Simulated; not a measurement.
# TaN (P-6m2) under uniaxial strain along c, part 2 of 2

Aim: how do the optical modes of TaN (P-6m2) shift and split under this strain?

DFT LDA, scalar-relativistic, plane waves, PAW; PAW set soft_1.

So far, highest optical mode at the zone centre (no LO-TO term) (cm⁻¹): step 5 (zone-centre response at rest) 568; step 7 (strain 4 %) 507.

## 8. A member of the series: uniaxial strain of -4 % along c (continued)

The steps of the relaxation:

```csv
step,energy less that of the first step (eV),largest force component (eV/Å),pressure (GPa),volume (Å³)
1,0.0000,0.0000,13.91,20.26
2,0.0001,0.0000,10.98,20.41
3,-0.0003,0.0000,12.22,20.35
4,-0.0003,0.0000,12.23,20.35
5*,-0.0005,0.0000,12.24,20.35
6,-0.0005,0.0000,12.23,20.35
7*,-0.0005,0.0000,12.23,20.35
```

Relaxation steps marked * repeat the geometry before them on a plane-wave basis chosen anew for their cell, so energy and pressure can jump there.

```csv
"conventional cell, symmetrised",before,after,change
a (Å),2.924,2.930,+0.2 %
b (Å),2.924,2.930,+0.2 %
c (Å),2.738,2.738,+0.0 %
volume (Å³/atom),10.13,10.17,+0.4 %
```

The relaxed structure:

```xyz
2
Lattice="2.9297 0.0000 0.0000 -1.4648 2.5372 0.0000 0.0000 0.0000 2.7376" Properties=species:S:1:pos:R:3 pbc="T T T"
N     1.4648    0.8457    0.0000
Ta    0.0000    0.0000    1.3688
```

This step gave:

```
pressure        : 12.23 GPa
volume per atom : 10.17 Å³
```

The largest force component left is 2.6e-4 meV/Å.

## 9. Zone-centre modes of the member: uniaxial strain of -4 % along c

The zone-centre modes follow for uniaxial strain of -4 % along c.

The input, input.yaml:

```yaml
crystal:
  lattice:
    - [2.9296820716, 0.0, 0.0]
    - [-1.4648410358, 2.537179099, 0.0]
    - [0.0, 0.0, 2.7376269065]
  atoms:
    - { symbol: "N", position: [0.6666666685, 0.3333333315, 0.0] }
    - { symbol: Ta, position: [-1.9e-09, 1.9e-09, 0.5] }
kpoints:
  mp_grid: { grid: [18, 18, 16] }
hamiltonian:
  xc: lda
  pseudopotentials: { kind: paw, paw: { folder: soft_1 }, xc_functional: pbe }
scf:
  occupations: { method: methfessel_paxton, width: 0.2 }
output:
  eigenvalues: true
phonons:
  method: dfpt
```

Command:

```sh
> dft run input.yaml --threads 4 --pin off --max-ram 10240MiB --backend cpu --events-out ev --progress --plain --runs-dir out
```

Numbers of over 12 decimals in the logs are rounded to 6 here.

Log:

```text
[...]
Crystal: 2 atoms, lattice volume = 20.349 Å³
Basis set: ecut = 420 eV, 405 PW (Γ), exchange–correlation on 40×40×40 points (8 copies of the dense FFT grid, shifted against one another)
Bands: 13, of which v1, the nominal top of the filled ones, is band 9 counted from 1 (8 counted from 0)
Symmetry: 12 space group operations
k-points: 819 of 5184 (irreducible under 4 space group operations, time reversal used)
[...]
k-point 2: bands = [... 5 lower, 15.8937, 16.0033, 16.0033, 19.0883, 23.4033, 23.4033, 23.9410, 26.5198]
  k-point 818: bands = [... 5 lower, 12.8902, 13.8759, 16.8787, 20.2039, 25.2531, 26.7756, 27.5446, 28.6215]
[...]
ASR residual: 8.483e-5 → 0.000e0 eV/Å²; symmetrization residual: 2.553e-6 eV/Å²
  ASR residual per site (eV/Å²): 2.10e-5 8.48e-5
  Γ frequencies (cm⁻¹): 0.00 0.00 0.00 570.29 570.29 623.65
[...]
[key lines of the parts left out:]
SCF converged after 8 iterations
Free energy (F): -10059.939640 eV
Fermi energy:    21.042936 eV
```

Elapsed: 20 s, on 4 threads of Arm Neoverse V2, shared host; peak memory 0.86 GiB; 72 s of CPU time.

Numbers from this step:

```yaml
sum_rule_residual_before_enforcement: 8.48e-5 eV/Å²
highest_optical_mode_at_the_zone_centre_no_lo_to_term: 623.6 cm⁻¹
lowest_optical_zone_centre_mode: 570.3 cm⁻¹
```

Patterns of degenerate modes are one choice out of their space. The modes at Γ (shares of kinetic energy by element, %):

| mode | frequency (cm⁻¹) | symmetry | N % | Ta % |
| --- | --- | --- | --- | --- |
| 1 | 0.0 | acoustic | 7 | 93 |
| 2 | 0.0 | acoustic | 7 | 93 |
| 3 | 0.0 | acoustic | 7 | 93 |
| 4 | 570.3 | E' | 93 | 7 |
| 5 | 570.3 | E' | 93 | 7 |
| 6 | 623.6 | A2'' | 93 | 7 |

Displacements in mode 5 (570.3 cm⁻¹), the largest set to 1:
```
N1   1.00  0.00  0.00
Ta2 -0.08  0.00  0.00
```

Displacements in mode 6 (623.6 cm⁻¹), the largest set to 1:
```
N1   0.00  0.00  1.00
Ta2  0.00  0.00 -0.08
```

The lowest optical mode is real, 570 cm⁻¹, and the highest lies at 623.6 cm⁻¹.

For the highest optical mode at the zone centre (no LO-TO term), step 5 gave 568 cm⁻¹; this run, with strain -4 %, gives 624 cm⁻¹ (+10 %).

## 10. The series together

The members are set side by side, also those not shown above.

Stress is positive in compression; energies are extrapolated to zero smearing, and E0 is that at rest; the edges not held and the atoms are relaxed in each cell; all runs use 18×18×16 k points and Methfessel-Paxton smearing of 0.2 eV. State of the crystal along the series:

```
strain (%)  stress along the axis (GPa)  free strain along a (%)  free strain along b (%)  E - E0 (meV/atom)
        -4                        36.68                   0.7973                   0.7973               46.7
        -3                        26.84                   0.5878                   0.5878              25.76
        -2                        17.46                   0.3849                   0.3849              11.22
        -1                        8.522                   0.1891                   0.1891              2.734
         0                     -6.67e-4                        0                        0                  0
         1                       -8.121                  -0.1822                  -0.1822              2.685
         2                       -15.86                  -0.3569                  -0.3569              10.49
         3                       -23.23                  -0.5234                  -0.5234              23.13
         4                       -30.27                  -0.6816                  -0.6816              40.36
```

Optical modes are counted from below at rest and tracked from member to member by their patterns, and modes that stay within 0.3 cm⁻¹ of each other stand once; labels, where given, are those at rest; the edges not held and the atoms are relaxed in each cell; all runs use 18×18×16 k points and Methfessel-Paxton smearing of 0.2 eV. Optical modes along the series:

```csv
strain (%),optical mode 1 E' (cm⁻¹),optical mode 2 A2'' (cm⁻¹)
-4,570.3,623.6
-3,564.4,611.2
-2,558.2,597.8
-1,551.4,583.3
0,543.7,567.9
1,535,551.6
2,525.8,534.3
3,516.3,515.9
4,506.8,496.4
```

Value and slope at zero strain of a cubic (a lower polynomial where under five rows exist) through the rows within 2 % of rest. Slopes at rest:

```csv
mode,frequency (cm⁻¹),shift per percent of strain (cm⁻¹),shift per GPa of compressive stress (cm⁻¹)
optical mode 1 E',543.7,-8.22,0.99
optical mode 2 A2'',567.9,-15.86,1.91
```

## 11. Summary of results

```yaml
members: 9
highest_optical_mode_at_the_zone_centre_no_lo_to_term_at_rest: 567.9 cm⁻¹
young_s_modulus_along_c: 832 GPa
optical_mode_1_e_shift_per_percent: -8.22 cm⁻¹
optical_mode_2_a2_shift_per_percent: -15.86 cm⁻¹
```

**Reading.** The stress changes by 8.32 GPa for each percent, a Young’s modulus of 832 GPa along c. For each percent the free edge responds with -0.19 %. The fastest shift in the table of slopes is -15.9 cm⁻¹ for each percent (optical mode 2 A2''), or 1.9 cm⁻¹ for each GPa of compressive stress. For small strain, the measured shift of a line that Raman or infrared light can see, divided by its slope, estimates the stress, if the state of stress is of this kind. These are harmonic frequencies at zero temperature: anharmonic shifts, linewidths and thermal expansion are left out. Spin-orbit coupling is left out, which can matter for the heavy elements here. With no gap, or one that is small against the smearing, the frequencies hang on the k mesh and the smearing, most of all near Kohn anomalies. The PAW files were made for PBE; the program adapts parts of them to the functional of the run, but their partial waves stay those of PBE, an approximation that was not tested in this session. Only the zone centre was solved, so an instability at another wavevector cannot show here.

[Logs are printed without paths, hosts, clocks, repeated set-up lines and the standing remarks that a program may print on its own settings, such as how far it seeks lower states.]

[Hosts, paths, dates, database ids (printed as entryN), source tags and the programs' standing remarks are cut or masked in the printed files.]
